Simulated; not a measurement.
# TaC: convergence and level of theory in optics, part 2 of 2

How far do the settings move the optical read-outs of TaC? The cell comes from an older database entry, whose edges can differ from later determinations, mostly by under a per cent.

DFT, PBE, plane-wave PAW, default files, scalar-relativistic, independent-particle optical response without local fields.

So far. Step 4 (Bands for a narrow window): The conductivity's main peak above 1 eV stays at 8.86 eV and the Drude plasma energy along the first axis stays at 8.29 eV, in 66 % of the base run's time. Step 5 (Functional RPBE): The conductivity's main peak above 1 eV goes from 8.86 to 8.89 eV and the Drude plasma energy along the first axis hardly moves (8.287 to 8.303 eV), at about the same cost.

The database entry behind the starting cell differs from later determinations by our own check (0.1 to 0.3 % short, probably kX units), so it need not match the best structure at ambient conditions.

**6. Electronic temperature (continued)**

The Im ε has structure finer than the step of the table below, so its rows give means over 0.5 eV, whole bins alone (the curve runs from 0.3 to 20 eV). Peaks (eV: height): base run 4.75: 18.7, 8.85: 12.5, 11.70: 6.72; electronic temperature 4.75: 19.0, 8.85: 12.5, 11.70: 6.71.

The runs together. Table of Im ε by photon energy; means over each step:

| photon energy (eV) | base run | electronic temperature |
| --- | --- | --- |
| 1.0 | 25.6 | 25.6 |
| 1.5 | 14.3 | 14.3 |
| 2.0 | 10.3 | 10.2 |
| 2.5 | 6.71 | 6.73 |
| 3.0 | 6.45 | 6.51 |
| 3.5 | 7.20 | 7.16 |
| 4.0 | 9.52 | 9.14 |
| 4.5 | 16.4 | 16.6 |
| 5.0 | 16.2 | 16.4 |
| 5.5 | 12.2 | 12.3 |
| 6.0 | 10.4 | 10.4 |
| 6.5 | 9.18 | 9.17 |
| 7.0 | 10.2 | 10.2 |
| 7.5 | 8.17 | 8.18 |
| 8.0 | 6.46 | 6.47 |
| 8.5 | 7.25 | 7.24 |
| 9.0 | 9.12 | 9.12 |
| 9.5 | 4.23 | 4.23 |
| 10.0 | 5.49 | 5.49 |
| 10.5 | 4.97 | 4.98 |
| 11.0 | 3.77 | 3.77 |
| 11.5 | 5.09 | 5.08 |
| 12.0 | 5.50 | 5.50 |
| 12.5 | 4.56 | 4.56 |
| 13.0 | 3.30 | 3.30 |
| 13.5 | 2.75 | 2.74 |
| 14.0 | 2.06 | 2.05 |
| 14.5 | 2.11 | 2.11 |
| 15.0 | 1.99 | 1.99 |
| 15.5 | 1.34 | 1.34 |
| 16.0 | 0.935 | 0.936 |
| 16.5 | 0.875 | 0.875 |
| 17.0 | 0.907 | 0.907 |
| 17.5 | 1.03 | 1.03 |
| 18.0 | 1.33 | 1.33 |
| 18.5 | 1.39 | 1.38 |
| 19.0 | 1.08 | 1.08 |
| 19.5 | 0.989 | 0.988 |

The conductivity's main peak above 1 eV stays at 8.86 eV and the Drude plasma energy along the first axis stays at 8.29 eV, at 2.0 times the base run's time.

**7. Denser mesh, 22×22×22**

The spectrum is a sum over the zone, so the mesh is the first thing to converge.

input.yaml reads:

```yaml
crystal:
  lattice:
    - [0.0, 2.223, 2.223]
    - [2.223, 0.0, 2.223]
    - [2.223, 2.223, 0.0]
  atoms:
    - { symbol: Ta, position: [0.0, 0.0, 0.0] }
    - { symbol: C, position: [0.5, 0.5, 0.5] }
kpoints:
  mp_grid: { grid: [11, 11, 11] }
scf:
  occupations: { method: fermi_dirac, width: 0.1 }
hamiltonian:
  xc: pbe
  pseudopotentials: { kind: paw }
output:
  optics:
    e_range: [0, 20]
    de: 0.05
    sigma: 0.1
    drude_damping: 0.2
    nscf_kmesh: { grid: [22, 22, 22] }
    bands: auto
```

Command:

```bash
dft run input.yaml --threads 2 --pin off --max-ram 5120MiB --backend cpu --events-out ev --progress --plain --runs-dir out
```

Numbers of over 12 decimals in the logs are rounded to 6 here.

Output:

```text
[...]
Crystal: 2 atoms, lattice volume = 21.971 Å³
Basis set: ecut = 420 eV, 411 PW (Γ)
Bands: 13, of which v1, the nominal top of the filled ones, is band 9 counted from 1 (8 counted from 0)
[...]
k-points: 56 of 1331
[...]
SCF 1 converged in 8 iterations: F = -10184.386447 eV  dr2 = 8.03e-13
[...]
SCF converged after 8 iterations
Free energy (F): -10184.386447 eV
[...]
Fermi energy:    20.211594 eV
[...]
(head of the table of spectra)
# intraband_term = drude
# n_periodic_directions = 3
[...]
# eps1_interband_at_0_completed(xx yy zz) = 43.296879 43.296879 43.296879
# k_sum = mesh_cells
# eps2_relative_error = 0.0077
# drude_weight_relative_error = 0.0013
# eps1_interband_at_0_relative_error = 0.0199
# f_sum_interband_n_eff(xx yy zz) = 15.430345 15.430345 15.430345
# f_sum_interband_n_eff_momentum_only(xx yy zz) = 12.644822 12.644822 12.644822
# fermi_ev = 20.163232
# fermi_mp_grid = 22 22 22
# fermi_mp_shift = 0 0 0
# occupation_method = fermi_dirac
# smearing_width_ev = 1e-1
# drude_damping_ev = 2e-1
[...]
# drude_plasma_energy_ev(xx yy zz) = 8.285784 8.285784 8.285784
# f_sum_intraband_n_eff(xx yy zz) = 1.093959 1.093959 1.093959
# f_sum_n_eff(xx yy zz) = 16.524304 16.524304 16.524304 of n_electrons = 17.000000
```

Run time: 33 s. Hardware: 2 threads of Arm Neoverse V2, shared host; peak memory 1.1 GiB.

Numbers from this step:

```
main peak of the optical conductivity above 1 eV, first axis : 8.855 eV
Drude plasma energy, first axis                              : 8.286 eV
spectra valid up to                                          : 56.0564 eV
program's estimate of the k-sum error in Im epsilon          : 0.77 %
electrons in the f-sum                                       : 16.52
```

The Im ε has structure finer than the step of the table below, so its rows give means over 0.5 eV, whole bins alone (the curve runs from 0.3 to 20 eV). Peaks (eV: height): base run 4.75: 18.7, 8.85: 12.5, 11.70: 6.72; denser mesh, 22×22×22 4.75: 18.7, 8.85: 12.5, 11.70: 6.72.

The runs together. The Im ε by photon energy; means over each step:

| photon energy (eV) | base run | denser mesh, 22×22×22 |
| --- | --- | --- |
| 1.0 | 25.6 | 25.6 |
| 1.5 | 14.3 | 14.2 |
| 2.0 | 10.3 | 10.2 |
| 2.5 | 6.71 | 6.71 |
| 3.0 | 6.45 | 6.45 |
| 3.5 | 7.20 | 7.20 |
| 4.0 | 9.52 | 9.54 |
| 4.5 | 16.4 | 16.5 |
| 5.0 | 16.2 | 16.2 |
| 5.5 | 12.2 | 12.2 |
| 6.0 | 10.4 | 10.4 |
| 6.5 | 9.18 | 9.18 |
| 7.0 | 10.2 | 10.2 |
| 7.5 | 8.17 | 8.17 |
| 8.0 | 6.46 | 6.46 |
| 8.5 | 7.25 | 7.25 |
| 9.0 | 9.12 | 9.12 |
| 9.5 | 4.23 | 4.23 |
| 10.0 | 5.49 | 5.49 |
| 10.5 | 4.97 | 4.97 |
| 11.0 | 3.77 | 3.77 |
| 11.5 | 5.09 | 5.09 |
| 12.0 | 5.50 | 5.50 |
| 12.5 | 4.56 | 4.56 |
| 13.0 | 3.30 | 3.30 |
| 13.5 | 2.75 | 2.74 |
| 14.0 | 2.06 | 2.05 |
| 14.5 | 2.11 | 2.10 |
| 15.0 | 1.99 | 1.99 |
| 15.5 | 1.34 | 1.34 |
| 16.0 | 0.935 | 0.935 |
| 16.5 | 0.875 | 0.875 |
| 17.0 | 0.907 | 0.907 |
| 17.5 | 1.03 | 1.03 |
| 18.0 | 1.33 | 1.33 |
| 18.5 | 1.39 | 1.38 |
| 19.0 | 1.08 | 1.08 |
| 19.5 | 0.989 | 0.988 |

The conductivity's main peak above 1 eV stays at 8.86 eV and the Drude plasma energy along the first axis stays at 8.29 eV, at 1.9 times the base run's time.

**8. Cost and result**

Times are for 2 threads of Arm Neoverse V2, shared host. The series side by side:

| no. | run | Drude plasma energy, first axis (eV) | main peak of the optical conductivity above 1 eV, first axis (eV) | time | memory (GiB) |
| --- | --- | --- | --- | --- | --- |
| 1 | spectrum | 8.287 | 8.855 | 18 s | 0.77 |
| 2 | bands of the ground state alone | 8.286 | 8.856 | 8.6 s | 0.71 |
| 3 | bands for a narrow window | 8.286 | 8.855 | 12 s | 0.72 |
| 4 | functional RPBE | 8.303 | 8.889 | 18 s | 0.77 |
| 5 | electronic temperature | 8.294 | 8.856 | 35 s | 0.77 |
| 6 | denser mesh, 22×22×22 | 8.286 | 8.855 | 33 s | 1.1 |

**9. Results**

```
main peak of the optical conductivity above 1 eV, first axis : 8.86 eV
Drude plasma energy, first axis                              : 8.29 eV
```

In words: The Drude plasma energy along the first axis changes by under 1 % in “functional RPBE”, “electronic temperature”, “denser mesh, 22×22×22” and “bands for a narrow window”. Along x the bare Drude plasma energy is 8.3 eV; Re ε first rises through zero at 2.61 eV, far lower, because interband transitions screen the carriers. Im ε is 6.4 there, so the loss peak at that energy is weak. In the base run ε includes the program's bounded estimate of what the bands above those summed add. The carriers' damping of 0.2 eV is typed, not computed; at 0.8 eV the carriers give 73 % of Im ε along the first axis; the rest comes from the sum over bands, which at low energy also holds close bands and the noise of the mesh. Spin-orbit coupling is left out although heavy atoms are present. The Fermi-Dirac width of 0.1 eV acts as an electron temperature of 1200 K in the carriers' term.

[Logs are printed without paths, hosts, clocks, repeated set-up lines and the standing remarks that a program may print on its own settings, such as how far it seeks lower states.]

[Hosts, paths, dates, database ids (printed as entryN), source tags and the programs' standing remarks are cut or masked in the printed files.]
